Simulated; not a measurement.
# Monolayer Bi2TeSe2: surface electronic structure, part 2 of 4

How far below the vacuum do the levels of monolayer Bi2TeSe2 lie, and where along the normal do they sit? Spin–orbit coupling is left out of the bands unless a step names it.

DFT, LDA, plane-wave PAW, default files, scalar-relativistic.

So far, gap on the k-mesh (eV): step 2 (the crystal that the slab is cut from) 0.491.

## Step 3: Relaxation

System of this step: Bi2TeSe2. The cell holds 5 atoms: 2 Se, 2 Bi and 1 Te. Its edges and angles: a = 4.244 Å, b = 4.244 Å, c = 22.101 Å, α = 90.0°, β = 90.0°, γ = 120.0°. It derives from Bi2TeSe2. How the cell was made: sheets cut from a layered crystal; 1 sheet. Regions: L1, 1 atom (1 Se); L2, 1 atom (1 Bi); L3, 1 atom (1 Se); rest, 2 atoms (1 Bi and 1 Te). Vacuum lies along c.

The cut or typed positions aren't at rest, and spectra shift with geometry, so the relaxation comes first. A dipole correction cancels the field between unlike faces. A dispersion term is on. Its parameters are those fitted for PBE, a rough choice beside LDA, which binds strongly by itself.

Input file input.yaml:

```yaml
crystal:
  lattice:
    - [4.243621122, 0.0, 0.0]
    - [-2.121810561, 3.675083696, 0.0]
    - [0.0, 0.0, 22.1014083931]
  atoms:
    - { symbol: Se, position: [0.333333333, 0.666666667, 0.66065511] }
    - { symbol: Bi, position: [0.0, 0.0, 0.592243223] }
    - { symbol: Se, position: [0.666666667, 0.333333333, 0.507357606] }
    - { symbol: Bi, position: [0.333333333, 0.666666667, 0.420319278] }
    - { symbol: Te, position: [0.0, 0.0, 0.33934489] }
kpoints:
  mp_grid: { grid: [6, 6, 1] }
scf:
  occupations: { method: fermi_dirac, width: 0.02 }
  n_extra_bands: 8
hamiltonian:
  xc: lda
  pseudopotentials: { kind: paw }
  dispersion: d3bj
output:
  forces: true
  write_potential: true
  volumetric_format: []
efield:
  axis: 3
  dipole_correction: true
relax:
  f_tol: 0.03
  max_steps: 45
```

Command:

```
> dft run input.yaml --threads 2 --pin off --max-ram 6144MiB --backend cpu --events-out ev --progress --plain --runs-dir out
```

Numbers of over 12 decimals in the logs are rounded to 6 here.

Output:

```text
Warning: the engine holds no damping parameters fitted to this dispersion correction and functional, so the run takes those fitted to pbe (hamiltonian.dispersion, under Limitations)
[...]
Crystal: 5 atoms, lattice volume = 344.686 Å³
Basis set: ecut = 420 eV, 6715 PW (Γ)
Bands: 47, of which v1, the nominal top of the filled ones, is band 39 counted from 1 (38 counted from 0)
Symmetry: 6 space group operations
[...]
k-points: 7 of 36 (time reversal used)
[...]
SCF iter   1: F=—  HF=-41768.346863 eV  |F-HF|=—  |Δ(HF+E_count)|=         —  Δρ=2.98e-3  dr2=6.67e-2  ethr=1.77e-3  p=-0.079 e·Å  D=-4.13e-2 V/Å  ΔV_dip=0.91 eV  dr2_dipole=2.94e-2  V_vac-E_F(+/−)=6.05/5.14 eV  ⟨swp⟩=9.9  Hψ=1544  notcnv=0  defer=1
efield: sawtooth ramp at fractional position 0.9500 (placed from the atoms, in the widest stretch of the axis that holds none; the zero of the levels goes with the place), width 0.1000; the density the first Hamiltonian is built on has a dipole p = -0.079 e·Å; the dipole correction subtracts the counter field D = -4.13e-2 V/Å, which shifts the + side's vacuum level by +0.91 eV against the − side's; the planar-averaged density in the ramp window peaks in size at 3.2e-5 e/Å³
[...]
SCF iter   2: F=—  HF=-41768.376185 eV  |F-HF|=—  |Δ(HF+E_count)|=   2.93e-2  Δρ=3.14e-3  dr2=4.81e-1  ethr=8.56e-5  p=-0.006 e·Å  D=-2.96e-3 V/Å  ΔV_dip=0.07 eV  dr2_dipole=2.74e-1  V_vac-E_F(+/−)=5.62/5.55 eV  ⟨swp⟩=3.1  Hψ=521  notcnv=0  defer=11
[...]
SCF iter   7: F=-41768.337708 eV  HF=-41768.337708 eV  |F-HF|=1.05e-7  |Δ(HF+E_count)|=   1.19e-5  Δρ=2.86e-5  dr2=2.67e-6  ethr=2.88e-8  p=-0.053 e·Å  D=-2.76e-2 V/Å  ΔV_dip=0.61 eV  dr2_dipole=1.41e-7  V_vac-E_F(+/−)=5.88/5.27 eV  ⟨swp⟩=11.7  Hψ=2871  notcnv=0
SCF 1 converged in 7 iterations: F = -41768.337708 eV  dr2 = 2.67e-6
[...]
relax step   1: F+E_penalty+E_count = -41768.33770778 eV  Δ(F+E_penalty+E_count) = +0.000e0 eV  max|allowed force component| = 4.159e-1 eV/Å  Δτ_max = 0.0000 Å  (7 SCF iters, dr2 threshold 2.25e-5 eV, accepted)
[...]
iter 1 solved again at ethr=8.29e-5 eV; its pass at ethr=3.10e-3 eV (dr2=6.47e-2 eV) is discarded
SCF iter   1: F=—  HF=-41768.440451 eV  |F-HF|=—  |Δ(HF+E_count)|=         —  Δρ=3.58e-3  dr2=6.62e-2  ethr=8.29e-5  p=-0.053 e·Å  D=-2.76e-2 V/Å  ΔV_dip=0.61 eV  dr2_dipole=1.10e-2  V_vac-E_F(+/−)=5.98/5.37 eV  ⟨swp⟩=2.1  Hψ=1346  notcnv=0  defer=11
efield: sawtooth ramp at fractional position 0.9500 (handed on by an earlier solve), width 0.1000; the density the first Hamiltonian is built on has a dipole p = -0.053 e·Å; the dipole correction subtracts the counter field D = -2.76e-2 V/Å, which shifts the + side's vacuum level by +0.61 eV against the − side's; the planar-averaged density in the ramp window peaks in size at 6.3e-6 e/Å³
[...]
SCF iter   2: F=—  HF=-41768.447507 eV  |F-HF|=—  |Δ(HF+E_count)|=   7.06e-3  Δρ=2.72e-3  dr2=2.27e-1  ethr=8.29e-5  p=-0.008 e·Å  D=-4.38e-3 V/Å  ΔV_dip=0.10 eV  dr2_dipole=1.08e-1  V_vac-E_F(+/−)=5.75/5.65 eV  ⟨swp⟩=3.1  Hψ=455  notcnv=0  defer=11  recentre
[...]
SCF iter   7: F=-41768.428330 eV  HF=-41768.428329 eV  |F-HF|=2.61e-7  |Δ(HF+E_count)|=   4.47e-6  Δρ=3.36e-5  dr2=3.64e-6  ethr=1.39e-8  p=-0.039 e·Å  D=-2.06e-2 V/Å  ΔV_dip=0.45 eV  dr2_dipole=3.05e-8  V_vac-E_F(+/−)=5.93/5.48 eV  ⟨swp⟩=12.1  Hψ=3188  notcnv=0
SCF 2 converged in 7 iterations: F = -41768.428330 eV  dr2 = 3.64e-6
relax step   2: F+E_penalty+E_count = -41768.42832975 eV  Δ(F+E_penalty+E_count) = -9.062e-2 eV  max|allowed force component| = 1.334e-1 eV/Å  Δτ_max = 0.1966 Å  (7 SCF iters, dr2 threshold 1.08e-5 eV, accepted)
SCF iter   1: F=—  HF=-41768.431058 eV  |F-HF|=—  |Δ(HF+E_count)|=         —  Δρ=3.32e-4  dr2=1.98e-3  ethr=4.82e-6  p=-0.039 e·Å  D=-2.06e-2 V/Å  ΔV_dip=0.45 eV  dr2_dipole=3.84e-4  V_vac-E_F(+/−)=5.93/5.47 eV  ⟨swp⟩=3.7  Hψ=733  notcnv=0  defer=11
[...]
SCF iter   6: F=-41768.430586 eV  HF=-41768.430586 eV  |F-HF|=4.01e-8  |Δ(HF+E_count)|=   3.13e-7  Δρ=9.01e-6  dr2=2.61e-7  ethr=1.43e-9  p=-0.042 e·Å  D=-2.20e-2 V/Å  ΔV_dip=0.49 eV  dr2_dipole=2.93e-9  V_vac-E_F(+/−)=5.95/5.47 eV  ⟨swp⟩=11.7  Hψ=2742  notcnv=0
SCF 3 converged in 6 iterations: F = -41768.430586 eV  dr2 = 2.61e-7
  Residual-converged pass: ⟨swp⟩=1.0  Hψ=357  notcnv=0  max |occ|·‖R‖ = 6.9e-9 eV (tolerance 1.0e-8 eV)  dr2=2.61e-7  dr2_onsite=2.85e-8  max |Δocc| = 2.6e-17
relax step   3: F+E_penalty+E_count = -41768.43058596 eV  Δ(F+E_penalty+E_count) = -2.256e-3 eV  max|allowed force component| = 1.546e-2 eV/Å  Δτ_max = 0.0182 Å  (6 SCF iters, dr2 threshold 1.11e-6 eV, accepted)
[...]
SCF iter   4: F=-41768.430586 eV  HF=-41768.430586 eV  |F-HF|=1.98e-8  |Δ(HF+E_count)|=   6.41e-8  Δρ=9.29e-7  dr2=1.87e-8  ethr=1.28e-10  p=-0.042 e·Å  D=-2.20e-2 V/Å  ΔV_dip=0.49 eV  dr2_dipole=4.16e-9  V_vac-E_F(+/−)=5.95/5.47 eV  ⟨swp⟩=8.3  Hψ=2134  notcnv=0
SCF 4 converged in 4 iterations: F = -41768.430586 eV  dr2 = 1.87e-8
relax step   4: F+E_penalty+E_count = -41768.43058597 eV  Δ(F+E_penalty+E_count) = -4.773e-9 eV  max|allowed force component| = 1.539e-2 eV/Å  Δτ_max = 0.0000 Å  (4 SCF iters, accepted)
NSCF: frozen V_eff on 7 k-points
the band table was solved once a step of the walk had ended and its energy, with any forces and stress, was formed, with the checks that follow a solve (1691 applications of the Hamiltonian). They found nothing against the state; the energy, forces and stress were not computed again (output.eigenvalues in the input reference)
WARN: The output density's exchange-correlation potential varies sharply where the density is thin. Do not read a vacuum level from v_tot or v_xc, or from such a field of the output density. On a cell that repeats whose density bears no net charge and no dipole along the vacuum's axis use v_es (v_loc + v_h of the components); under efield.dipole_correction with no amplitude use v_es + v_field, which holds any externa [...]
SCF converged after 4 iterations
Free energy (F): -41768.430586 eV
[...]
Internal energy: -41768.430586 eV  (E = F + TS)
E sigma→0 (E₀):  -41768.430586 eV
Fermi energy:    0.509012 eV
Dipole field:    D = -0.021905 V/Å  (p = -0.041725 e·Å, saw-weighted, corrected)
Work function:   Φ+ = 5.9502 eV   Φ− = 5.4660 eV
Levels:          The Fermi level and band energies are counted from a zero that moves with the ramp; work functions are not
[...]
--- Forces (eV/Å), atoms counted from 1 ---
  atom   1  Se     0.00000000    -0.00000000     0.00712280
  atom   2  Bi     0.00000000     0.00000000    -0.01537808
  atom   3  Se     0.00000000    -0.00000000     0.00166597
  atom   4  Bi    -0.00000000     0.00000000     0.00102942
  atom   5  Te     0.00000000     0.00000000     0.00559575
  max |Σ_I F_I| component: 3.59e-5 eV/Å
--- Band table (eV; the first three rows and the last of 7) ---
  k-point 0: bands = [... 35 lower, -0.4593, -0.3347, -0.1646, -0.1646, 0.8344, 2.0433, 2.0433, 2.6498, ... 4 higher]
  k-point 1: bands = [... 35 lower, -0.8498, -0.2366, -0.2144, 0.1450, 1.5905, 2.4792, 2.5338, 2.9891, ... 4 higher]
  k-point 2: bands = [... 35 lower, -1.3223, -0.6469, -0.3889, -0.0051, 1.8361, 2.9391, 3.2705, 3.6374, ... 4 higher]
  k-point 6: bands = [... 35 lower, -1.8532, -0.9345, -0.0556, 0.0244, 2.6266, 3.3971, 3.4484, 4.7313, ... 4 higher]
--- Relaxed structure (4 steps of the walk, 4 accepted, 0 SCFs on fresh bases) ---
  F+E_penalty+E_count = -41768.43058597 eV   max|allowed force component| = 1.539e-2 eV/Å
  atoms:
    - { symbol: Se, position: [0.333333, 0.666667, 0.652802] }
    - { symbol: Bi, position: [7.401486829111084e-18, -1.184237894467231e-17, 0.587324] }
    - { symbol: Se, position: [0.666667, 0.333333, 0.506195] }
    - { symbol: Bi, position: [0.333333, 0.666667, 0.426182] }
    - { symbol: Te, position: [7.401486829111084e-18, -1.184237894467231e-17, 0.347418] }
```

Elapsed: 20 s, on 2 threads of Arm Neoverse V1, shared host; peak memory 0.54 GiB; 39 s of CPU time.

Step by step:

```tsv
step	energy less that of the first step (eV)	largest force component (eV/Å)
1	0.0000	0.4159
2	-0.0906	0.1334
3	-0.0929	0.0155
4	-0.0929	0.0154
```

Forces are held to the 6 operations that the run works with; a distortion that breaks them can't arise in this run.

The atoms that moved most (Å):

```tsv
atom	dx	dy	dz	length
Te5	0.000	0.000	0.178	0.178
Se1	0.000	0.000	-0.174	0.174
Bi4	0.000	0.000	0.130	0.130
Bi2	0.000	0.000	-0.109	0.109
Se3	0.000	0.000	-0.026	0.026
```

Final coordinates:

```xyz
5
Lattice="4.2436 0.0000 0.0000 -2.1218 3.6751 0.0000 0.0000 0.0000 22.1014" Properties=species:S:1:pos:R:3
Se    0.0000    2.4501   14.4278
Bi    0.0000    0.0000   12.9807
Se    2.1218    1.2250   11.1876
Bi    0.0000    2.4501    9.4192
Te    0.0000    0.0000    7.6784
```

This step gave:

```yaml
free_energy: -41768.4306 eV
fermi_energy: 0.5090 eV
gap_on_the_k_mesh: 0.6894 eV
ionisation_potential_upper_face: 6.315 eV
upper_vacuum_level_less_the_lowest_empty_level_kohn_sham_affinity: 5.626 eV
ionisation_potential_lower_face: 5.830 eV
```

The relaxation ends 19 meV an atom lower, with a largest force component of 0.015 eV/Å.

## Step 4: Bands by layer

The main run: bands along the zone's path, the projected DOS and the planar potential.

Input file input.yaml:

```yaml
crystal:
  lattice:
    - [4.2436211222, 0.0, 0.0]
    - [-2.1218105611, 3.6750836958, 0.0]
    - [0.0, 0.0, 22.1014083931]
  atoms:
    - { symbol: Se, position: [0.3333333333, 0.6666666667, 0.6528015475] }
    - { symbol: Bi, position: [0.0, 0.0, 0.5873236695] }
    - { symbol: Se, position: [0.6666666667, 0.3333333333, 0.5061950501] }
    - { symbol: Bi, position: [0.3333333333, 0.6666666667, 0.4261821902] }
    - { symbol: Te, position: [0.0, 0.0, 0.3474176497] }
kpoints:
  mp_grid: { grid: [6, 6, 1] }
scf:
  occupations: { method: fermi_dirac, width: 0.02 }
  n_extra_bands: 10
hamiltonian:
  xc: lda
  pseudopotentials: { kind: paw }
output:
  forces: true
  write_potential: true
  volumetric_format: []
  efg: { contact_densities: true }
  dos:
    projected: true
    de: 0.05
    e_range: [-30, 12]
    method: { smearing: { sigma: 0.12, scheme: gaussian } }
  eigenstates:
    kpoints:
      - [0.33333333, 0.33333333, 0.0]
      - [0.31666667, 0.31666667, 0.0]
      - [0.3, 0.3, 0.0]
      - [0.28333333, 0.28333333, 0.0]
      - [0.26666667, 0.26666667, 0.0]
      - [0.25, 0.25, 0.0]
      # [... 40 more points ...]
      - [0.36666667, 0.26666667, 0.0]
      - [0.35, 0.3, 0.0]
    e_range: [-8.0, 6.0]
    unfold:
      supercell_matrix: [[1, 0, 0], [0, 1, 0], [0, 0, 1]]
      layers:
        axis: 3
        edges: [0.166434, 0.448478, 0.448578, 0.552037, 0.552137, 0.833785]
efield:
  axis: 3
  dipole_correction: true
```

Output:

```text
[...]
Crystal: 5 atoms, lattice volume = 344.686 Å³
Basis set: ecut = 420 eV, 6715 PW (Γ)
Bands: 49, of which v1, the nominal top of the filled ones, is band 39 counted from 1 (38 counted from 0)
Symmetry: 6 space group operations
[...]
k-points: 7 of 36 (time reversal used)
[...]
SCF iter   1: F=—  HF=-41766.742081 eV  |F-HF|=—  |Δ(HF+E_count)|=         —  Δρ=2.90e-3  dr2=4.33e-2  ethr=1.77e-3  p=-0.067 e·Å  D=-3.49e-2 V/Å  ΔV_dip=0.77 eV  dr2_dipole=1.60e-2  V_vac-E_F(+/−)=6.09/5.32 eV  ⟨swp⟩=9.9  Hψ=1641  notcnv=0
[...]
SCF iter   9: F=-41766.735860 eV  HF=-41766.735860 eV  |F-HF|=4.27e-9  |Δ(HF+E_count)|=   1.76e-7  Δρ=1.72e-6  dr2=1.16e-8  ethr=1.28e-10  p=-0.042 e·Å  D=-2.20e-2 V/Å  ΔV_dip=0.49 eV  dr2_dipole=1.70e-10  V_vac-E_F(+/−)=5.95/5.47 eV  ⟨swp⟩=19.6  Hψ=2921  notcnv=0
SCF 1 converged in 9 iterations: F = -41766.735860 eV  dr2 = 1.16e-8
[...]
efield: sawtooth ramp at fractional position 0.9501 (kept from the solve that this one continues, or follows in the run), width 0.1000; the density the first Hamiltonian is built on has a dipole p = -0.042 e·Å; the dipole correction subtracts the counter field D = -2.20e-2 V/Å, which shifts the + side's vacuum level by +0.49 eV against the − side's; the planar-averaged density in the ramp window peaks in size at 7.2e-6 e/Å³
[...]
SCF converged after 9 iterations
Free energy (F): -41766.735860 eV
[...]
Internal energy: -41766.735860 eV  (E = F + TS)
E sigma→0 (E₀):  -41766.735860 eV
Fermi energy:    0.509069 eV
Dipole field:    D = -0.021953 V/Å  (p = -0.041818 e·Å, saw-weighted, corrected)
Work function:   Φ+ = 5.9507 eV   Φ− = 5.4655 eV
[...]
--- Forces (eV/Å), atoms counted from 1 ---
  atom   1  Se     0.00000000    -0.00000000     0.11245430
  atom   2  Bi     0.00000000     0.00000000     0.08079865
  atom   3  Se     0.00000000    -0.00000000     0.01004943
  atom   4  Bi     0.00000000     0.00000000    -0.08234956
  atom   5  Te    -0.00000000     0.00000000    -0.12091498
  max |Σ_I F_I| component: 3.78e-5 eV/Å
[...]
atom   1  Se V_zz =    -9.190407   η = 0.0000   by run symmetry: allowed
            electrostatic potential = -4703.083619 V   contact ρ = 261635.848491 e/Å³
  atom   2  Bi V_zz =    -0.025356   η = 0.0000   by run symmetry: allowed
            electrostatic potential = -17819.168675 V   contact ρ = 17837832.782417 e/Å³
  atom   3  Se V_zz =    +1.866648   η = 0.0000   by run symmetry: allowed
            electrostatic potential = -4703.004461 V   contact ρ = 261632.895818 e/Å³
  atom   4  Bi V_zz =    -0.779391   η = 0.0000   by run symmetry: allowed
            electrostatic potential = -17819.256404 V   contact ρ = 17837783.777854 e/Å³
  atom   5  Te V_zz =    -2.762263   η = 0.0000   by run symmetry: allowed
            electrostatic potential = -8639.124281 V   contact ρ = 1462974.771889 e/Å³
--- Band table (eV; the first three rows and the last of 7) ---
  k-point 0: bands = [... 35 lower, -0.4593, -0.3346, -0.1645, -0.1645, 0.8345, 2.0434, 2.0434, 2.6499, ... 6 higher]
  k-point 1: bands = [... 35 lower, -0.8498, -0.2366, -0.2144, 0.1450, 1.5905, 2.4793, 2.5339, 2.9892, ... 6 higher]
  k-point 2: bands = [... 35 lower, -1.3223, -0.6468, -0.3888, -0.0050, 1.8361, 2.9392, 3.2705, 3.6374, ... 6 higher]
  k-point 6: bands = [... 35 lower, -1.8532, -0.9345, -0.0556, 0.0244, 2.6267, 3.3972, 3.4484, 4.7314, ... 6 higher]
```

It took 56 s on 2 threads; peak memory 0.84 GiB.

This step gave:

- free energy: -41766.7359 eV
- Fermi energy: 0.5091 eV
- gap on the k-mesh: 0.6895 eV
- share of occupied states in no projected shell: 0.0039 of the occupied states in the window
- ionisation potential, upper face: 6.217 eV
- ionisation potential, lower face: 5.731 eV
- gap on the path: 0.591 eV

A(k,E), total over k along the path and E. Zero: valence-band maximum.

Ten even steps from '0' (0.02 eV⁻¹) to '9' (5.01 eV⁻¹), each cell a mean:
```
765445310000000001244444454357
112321352100000124432222333211
331123225532223443333333211233
345554442356555333444444433433
222233334322322554211111243322
000001233445554222222222210000
000000001232112221110000000000
000000000012321000000000000000
222112334432223333221000012222
344566543469996664445655544443
232211235667777545533333333332
122233345668886543444333321111
542125654452124575433333334545
124554224310000223555444433321
233321342000000022123445554222
543344300000000001210000012455
333310000000000000012211112233
000000000000000000000112111000
000000000000000000000000000000
000000000000000000000000000000
000000000000000000000000000000
000000000000000000000000000000
```
Columns: k along the path (Å⁻¹) from 0 to 2.34; rows upwards: E (eV) from -7.34 to 4.83.

A(k,E), top over k along the path and E. Zero: valence-band maximum.

Ten even steps from '_' (0.01 eV⁻¹) to '@' (2.16 eV⁻¹), each cell a mean:
```
**++========::______________________::----====--====----==++
......::....--==::..____________::------::......::--::::....
--::......::::::====--::::::--==--::::::--::::::......::::--
::--++++++==----::--==++==++==::::--============--::------::
::::::::------------::::::::::==++--::....______..----::::::
__________..::--------======--::..::::::::::::::::..________
________________..::::......::::::....______________________
______________________..::....______________________________
::::........::------::......::::::::::::..________......::::
::----==++++==------++######++++==::::--==========--------::
::::::::....::--==++**%%@@%%**++==++==--::::::::::--::::::::
....::::::::----==++******##**++==========--------::........
++==::..::==++++==--==::....====++==----------------==++++++
..::==++==--::..----__________::::--========----------::::..
::::::::....::--..______________........::--========--::::::
--::::::----::____________________..::..__________..::------
------::..____________________________........____....::::--
____________________________________________........________
____________________________________________________________
____________________________________________________________
____________________________________________________________
____________________________________________________________
```
Columns: k along the path (Å⁻¹) from 0 to 2.34; rows upwards: E (eV) from -7.34 to 4.83.

A(k,E), middle over k along the path and E. Zero: valence-band maximum.

Ten even steps from '0' (0.00 eV⁻¹) to '9' (2.13 eV⁻¹), each cell a mean:
```
654333200000000000233333333246
012211231000000012221112222210
110012113321012222222222101111
112222221233232122222222111111
011111112111211221100000121110
000000111222222111111111100000
000000000121011110000000000000
000000000001210000000000000000
211111222211111221110000001112
233444322233333332233333333332
222111123333443223322222222222
000111123459996321121111110000
110012333452125564221111111111
001232114300000223444333211100
112211341000000012112334443211
653344200000000001210000012456
233210000000000000012211112222
000000000000000000000112211000
000000000000000000000000000000
000000000000000000000000000000
000000000000000000000000000000
000000000000000000000000000000
```
Columns: k along the path (Å⁻¹) from 0 to 2.34; rows upwards: E (eV) from -7.34 to 4.83.

A(k,E), bottom over k along the path and E. Zero: valence-band maximum.

Values in eV⁻¹, 12 rows by 16 columns, each cell a mean:
```
0.58 0.59 0.53 0.53 0.28 0.11 0.10 0.10 0.18 0.47 0.70 0.65 0.65 0.81 0.57 0.57
0.70 0.66 0.70 0.71 0.81 0.84 0.67 0.71 0.74 0.75 0.80 0.85 0.84 0.53 0.60 0.70
0.48 0.53 0.66 0.69 0.78 0.75 0.83 0.82 0.92 0.61 0.43 0.40 0.43 0.71 0.61 0.48
0.06 0.06 0.08 0.15 0.31 0.53 0.53 0.58 0.36 0.34 0.31 0.28 0.27 0.10 0.07 0.06
0.38 0.32 0.35 0.50 0.60 0.63 0.74 0.67 0.55 0.40 0.32 0.17 0.13 0.22 0.31 0.38
0.53 0.64 0.66 0.65 0.92 1.31 1.67 1.52 1.15 1.05 0.87 0.93 0.95 0.81 0.64 0.53
0.70 0.52 0.63 0.94 0.85 0.72 0.48 0.58 0.85 0.76 0.77 0.74 0.72 0.71 0.70 0.72
0.59 0.83 0.78 0.47 0.42 0.14 0.05 0.07 0.25 0.48 0.67 0.75 0.77 0.74 0.59 0.56
0.61 0.54 0.46 0.33 0.06 0.02 0.02 0.02 0.04 0.19 0.23 0.14 0.13 0.23 0.49 0.61
0.13 0.10 0.05 0.03 0.02 0.01 0.01 0.01 0.01 0.02 0.08 0.21 0.23 0.23 0.20 0.14
0.02 0.02 0.02 0.01 0.01 0.01 0.01 0.01 0.01 0.01 0.01 0.02 0.02 0.02 0.02 0.02
0.01 0.01 0.01 0.01 0.01 0.01 0.03 0.01 0.01 0.01 0.01 0.01 0.01 0.01 0.01 0.01
```
Columns: k along the path (Å⁻¹) from 0 to 2.34; rows upwards: E (eV) from -7.34 to 4.83.

(Part 2 of 4 ends here.)

[Logs are printed without paths, hosts, clocks, repeated set-up lines and the standing remarks that a program may print on its own settings, such as how far it seeks lower states.]

[Hosts, paths, dates, database ids (printed as entryN), source tags and the programs' standing remarks are cut or masked in the printed files.]

[Maps of the electrostatic potential energy from the program leave out the sawtooth potential of an applied field or a dipole correction, so their vacuum need not be flat; work functions include it.]
